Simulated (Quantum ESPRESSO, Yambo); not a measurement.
# CsI (Pm-3m): G0W0 with Yambo, start to end, part 2 of 3

Wanted: ground state, empty states, screening and self-energy for CsI (Pm-3m).

Quantum ESPRESSO 7.5 and Yambo 5.3.0; PBE and many-body steps on it, plane waves. Known limits of the many-body steps: not at the basis limit; no spin-orbit coupling.

So far. Step 2 (Ground state): The gap is indirect, with the least direct gap 0.09 eV higher. Step 3 (Bands along the symmetry lines): The gap is 3.887 eV, as in the run before at this level.

### 4. Empty states on the mesh, 4×4×4 mesh, 82 bands

Level of this step: DFT, PBE, plane waves, norm-conserving pseudopotentials (Quantum ESPRESSO).

The sums over transitions need many empty states on a uniform mesh; this step solves for them.

File pw.in:

```
&control
  calculation = 'nscf'
  prefix = 'x'
  outdir = 'o'
  pseudo_dir = 'pseudo'
/
&system
  ibrav = 0
  nat = 2
  ntyp = 2
  ecutwfc = 76.0
  nbnd = 82
  force_symmorphic = .true.
/
&electrons
  conv_thr = 1e-9
  electron_maxstep = 80
  diago_full_acc = .true.
  diago_thr_init = 5e-6
/
ATOMIC_SPECIES
  Cs 132.91 Cs.upf
  I 126.9 I.upf
CELL_PARAMETERS angstrom
  4.5667000000 0.0000000000 0.0000000000
  0.0000000000 4.5667000000 0.0000000000
  0.0000000000 0.0000000000 4.5667000000
ATOMIC_POSITIONS crystal
  Cs 0.0000000000 0.0000000000 0.0000000000
  I 0.5000000000 0.5000000000 0.5000000000
K_POINTS automatic
  4 4 4 0 0 0
```

Launch:

```bash
> OMP_NUM_THREADS=1 mpirun -n 4 pw.x -nk 4 -in pw.in > pw.out
```

The log of the run:

```text
[banner, memory and clock lines left out]
Program PWSCF v.7.5 starts

     Atomic positions and unit cell read from directory:
     o/x.save/

     Message from routine setup:
     using ibrav=0 with symmetry is DISCOURAGED, use correct ibrav instead

     G-vector sticks info

     bravais-lattice index     =            0
     lattice parameter (alat)  =       8.6298  a.u.
     unit-cell volume          =     642.6937 (a.u.)^3
     number of atoms/cell      =            2
     number of atomic types    =            2
     number of electrons       =        34.00
     number of Kohn-Sham states=           82
     kinetic-energy cutoff     =      76.0000  Ry
     charge density cutoff     =     304.0000  Ry
     Exchange-correlation= PBE
                           (   1   4   3   4   0   0   0)

     celldm(1)=   8.629812  celldm(2)=   0.000000  celldm(3)=   0.000000
     celldm(4)=   0.000000  celldm(5)=   0.000000  celldm(6)=   0.000000

     crystal axes: (cart. coord. in units of alat)
               a(1) = (   1.000000   0.000000   0.000000 )
               a(2) = (   0.000000   1.000000   0.000000 )
               a(3) = (   0.000000   0.000000   1.000000 )

     reciprocal axes: (cart. coord. in units 2 pi/alat)
               b(1) = (  1.000000  0.000000  0.000000 )
               b(2) = (  0.000000  1.000000  0.000000 )
               b(3) = (  0.000000  0.000000  1.000000 )
     Pseudo is Norm-conserving + core correction, Zval =  9.0
     Generated using ONCVPSP code by D. R. Hamann
     Using radial grid of 2414 points,  8 beta functions with:
     Pseudo is Norm-conserving + core correction, Zval = 25.0
     Generated using ONCVPSP code by D. R. Hamann
     Using radial grid of 1188 points,  8 beta functions with:
     Cs                9.00   132.91000     Cs( 1.00)
     I                25.00   126.90000     I ( 1.00)

     48 Sym. Ops., with inversion, found

   Cartesian axes

     site n.     atom                  positions (alat units)
         1        Cs     tau(   1) = (   0.0000000   0.0000000   0.0000000  )
         2        I      tau(   2) = (   0.5000000   0.5000000   0.5000000  )

     number of k points=    10
                       cart. coord. in units 2pi/alat
        k(    1) = (   0.0000000   0.0000000   0.0000000), wk =   0.0312500
        k(    2) = (   0.0000000   0.0000000   0.2500000), wk =   0.1875000
        k(    3) = (   0.0000000   0.0000000  -0.5000000), wk =   0.0937500
[...]
k(    9) = (   0.2500000  -0.5000000  -0.5000000), wk =   0.1875000
        k(   10) = (  -0.5000000  -0.5000000  -0.5000000), wk =   0.0312500

     Dense  grid:    57555 G-vectors     FFT dimensions: (  48,  48,  48)

     The potential is recalculated from file :
     o/x.save/charge-density

     Starting wfcs are   18 randomized atomic wfcs +   64 random wfcs

     Band Structure Calculation

     End of band structure calculation

          k = 0.0000 0.0000 0.0000 (  7123 PWs)   bands (ev):

  -169.0728-115.9300-115.9300-115.9300 -38.3161 -38.3161 -38.3161 -38.3024
   -38.3024 -15.8789  -6.1663  -2.5761  -2.5761  -2.5761   4.4149   4.4149
     4.4149   8.3877   8.7083   8.7083  12.2976  12.2976  12.2976  14.7735
    14.7735  15.9352  15.9352  15.9352  16.8540  16.8540  16.8540  18.3279
[...]
41.5821  41.5821

          k = 0.0000 0.0000 0.2500 (  7156 PWs)   bands (ev):

  -169.0728-115.9301-115.9300-115.9300 -38.3222 -38.3222 -38.3143 -38.3130
[...]
41.0234  41.2648

          k = 0.0000 0.0000-0.5000 (  7224 PWs)   bands (ev):

  -169.0729-115.9302-115.9301-115.9301 -38.3354 -38.3354 -38.3275 -38.3273
[...]
34.5094  35.4869  35.4869  36.5929  36.8344  36.8981  36.8981  37.9139
    38.3749  38.5163  39.2153  39.4885  40.0051  40.0051  40.6672  40.6672
    41.1701  43.0004

          k = 0.0000 0.2500 0.2500 (  7179 PWs)   bands (ev):

     [... further k-points ...]

     highest occupied, lowest unoccupied level (ev):     4.5003    8.3877

     XML data file, pseudopotentials, collected wavefunctions
```

Wall time 16 s (4 MPI ranks of Arm Neoverse V2, shared host); peak memory 0.44 GiB; 62 s of CPU time.

This step gave:

```
gap                                                           : 3.887 eV
k of the valence top                                          : 0, -0.5, -0.5
k of the conduction bottom                                    : 0, 0, 0
least direct gap                                              : 3.973 eV
k points computed                                             : 10
lowest point of the top converged band, above the valence top : 36.76 eV
```

On this mesh the gap is 3.887 eV.

### 5. Conversion and set-up

This step: Yambo 5.3.0; conversion and set-up on PBE, plane waves, norm-conserving pseudopotentials.

The states are converted to the many-body program's format and the q mesh is built.

Launch:

```bash
> (cd o/x.save; p2y > p2y.log; mv SAVE ../..); yambo > setup.log
```

The log of the run:

```text
 Yambo, version 5.3.0

 [02] CORE Variables Setup
 =========================

  [02.01] Unit cells
  ==================

  Cell kind             :  CUB
  Atoms in the cell     :  Cs  I
  number of Cs atoms    :  1
  number of I  atoms    :  1

  List of atomic masses
  Mass of Cs    :  132.9100
  Mass of I     :  126.9000

  List of atomic coordinates    : [cc]
  Cs1       :  0.000000  0.000000  0.000000  order 1
  I1       :  4.314906  4.314906  4.314906  order 2

  Alat factors          :  8.629812  8.629812  8.629812 [a.u.]
  Direct lattice volume :  642.6937 [a.u.]
  Direct lattice vectors:  A[ 1 ]  A[ 2 ]  A[ 3 ]
   A[ 1 ]:  1.000000  0.000000  0.000000  [iru]
   8.629812  0.000000  0.000000  [cc]
   A[ 2 ]:  0.000000  1.000000  0.000000  [iru]
   0.000000  8.629812  0.000000  [cc]
   A[ 3 ]:  0.000000  0.000000  1.000000  [iru]
   0.000000  0.000000  8.629812  [cc]

  Recip. lattice volume :  0.385954 [a.u.]
  Recip. lattice vectors:  B[ 1 ]  B[ 2 ]  B[ 3 ]
   B[ 1 ]:  1.000000  0.000000  0.000000  [iku]
   0.728079  0.000000  0.000000  [cc]
   B[ 2 ]:  0.000000  1.000000  0.000000  [iku]
   0.000000  0.728079  0.000000  [cc]
   B[ 3 ]:  0.000000  0.000000  1.000000  [iku]
   0.000000  0.000000  0.728079  [cc]

  [02.02] Symmetries
  ==================

  Inversion symmetry    : yes
  Spatial inversion     : yes
  Inversion index       :  25
  K-space Time-reversal : no
  Magnetic symmetries   : no
  Group table correct   : yes
  Symmetries units      :  [cc]

   [S  1]:  1.000000  0.000000  0.000000  0.000000  1.000000  0.000000  0.000000  0.000000  1.000000
   [S  2]: -1.000000  0.000000  0.000000  0.000000 -1.000000  0.000000  0.000000  0.000000  1.000000
   [S  3]: -1.000000  0.000000  0.000000  0.000000  1.000000  0.000000  0.000000  0.000000 -1.000000
[...]
[... 36 further rows ...]
   [S 47]:  0.000000  1.000000  0.000000  0.000000  0.000000 -1.000000  1.000000  0.000000  0.000000
   [S 48]:  0.000000 -1.000000  0.000000  0.000000  0.000000  1.000000  1.000000  0.000000  0.000000

  [02.03] Reciprocal space
  ========================

  nG shells         :   480
  nG charge         :   57555
  nG WFs            :   8816
  nC WFs            :   7224
  G-vecs. in first 48 shells:  [ Number ]
     1    7   19   27   33   57   81   93  123
    147   171   179   203   251   257   305   341   365
    389   437   461   485   515   587   619   691   739
[...]
1575  1647  1743
  ...
  Shell energy in first 48 shells:  [ mHa ]
[...]
8481.59      8746.63      9011.68      9276.73      9541.78      9806.83      10071.9      10602.0      10867.0
    11132.1      11397.1      11662.2      11927.2      12192.3      12722.4      12987.4      13252.5      13517.5
    13782.6      14047.6      14312.7
  ...

  [02.04] K-grid lattice
  ======================

  Compatible Grid is   : 3D
[...]
BZ  K-points                                      :   64

  K/Q-points units:
  rlu = crystal or reduced units; cc = cartesian coordinates; iku = interal k-units

  K [ 1]         [rlu]:  0.000000  0.000000  0.000000
         WF components:   7123
  K [ 2]         [rlu]:  0.000000  0.000000  0.250000
         WF components:   7156
  K [ 3]         [rlu]:  0.000000  0.000000 -0.500000
         WF components:   7224
[...]
K [ 8]         [rlu]:  0.250000  0.250000 -0.500000
[...]
K [ 9]         [rlu]:  0.250000 -0.500000 -0.500000
         WF components:   7180
  K [10]         [rlu]: -0.500000 -0.500000 -0.500000
         WF components:   7208

  [02.05] Energies & Occupations
  ==============================

  [X] === General ===
  [X] Electronic Temperature                        :  0.000000  0.000000 [eV K]
  [X] Bosonic    Temperature                        :  0.000000  0.000000 [eV K]
  [X] Finite Temperature mode                       : no
  [X] El. density                                   :  0.35700E+24 [cm-3]
  [X] Fermi Level                                   :  4.500338 [eV]

  [X] === Gaps and Widths ===
  [X] Conduction Band Min                           :  3.887360 [eV]
  [X] Valence Band Max                              :  0.000000 [eV]
  [X] Filled Bands                                  :  17
  [X] Empty Bands                                   :   18   82
  [X] Direct Gap                                    :  3.972814 [eV]
  [X] Direct Gap localized at k                     :  1
  [X] Indirect Gap                                  :  3.887360 [eV]
  [X] Indirect Gap between kpts                     :   6   1
  [X] Last valence band width                       :  1.295029 [eV]
  [X] 1st conduction band width                     :  3.311567 [eV]

  E @ K [ 1]:  [eV]
  -173.5731 -120.4303 -120.4303 -120.4303  -42.8164  -42.8164  -42.8164  -42.8027
  -42.80275 -20.37925 -10.66662  -7.07644  -7.07644  -7.07644  -0.08545  -0.08545
   -0.08545   3.88736   4.20800   4.20800   7.79727   7.79727   7.79727  10.27317
[...]
occ @ K [ 1]
[...]
E @ K [ 2]:  [eV]
[...]
occ @ K [ 2]
[...]
E @ K [ 3]:  [eV]
[...]
occ @ K [ 3]
[...]
E @ K [ 8]:  [eV]
[...]
occ @ K [ 8]
[...]
E @ K [ 9]:  [eV]
[...]
occ @ K [ 9]
[...]
E @ K [10]:  [eV]
[...]
occ @ K [10]
[...]
0.000000  0.000000  0.000000  0.000000  0.000000  0.000000  0.000000  0.000000
   0.000000  0.000000  0.000000  0.000000  0.000000  0.000000  0.000000  0.000000

 [03] Transferred momenta grid and indexing
 ==========================================

 IBZ Q-points                                      :  10
 BZ  Q-points                                      :   64

 K/Q-points units:
 rlu = crystal or reduced units; cc = cartesian coordinates; iku = interal k-units

 Q [ 1]         [rlu]:  0.000000  0.000000  0.000000
 Q [ 2]         [rlu]:  0.000000  0.000000  0.250000
 Q [ 3]         [rlu]:  0.000000  0.000000 -0.500000
[...]
Q [ 8]         [rlu]:  0.250000  0.250000 -0.500000
 Q [ 9]         [rlu]:  0.250000 -0.500000 -0.500000
 Q [10]         [rlu]: -0.500000 -0.500000 -0.500000

  [03.01] X indexes
  =================

   [03.01.01] Sigma indexes
   ========================

 [06] Game Over & Game summary
```

(Part 2 of 3 ends here.)

[Paths, hosts, dates, memory and timing lines, banners, echoed tables and standing remarks are left out of the program output.]

[Logs are printed without paths, hosts, clocks, repeated set-up lines and the standing remarks that a program may print on its own settings, such as how far it seeks lower states.]

[Runs of the session that timed out or met a known fault of the program may be left out.]

[Hosts, paths, dates, database ids (printed as entryN), source tags and the programs' standing remarks are cut or masked in the printed files.]
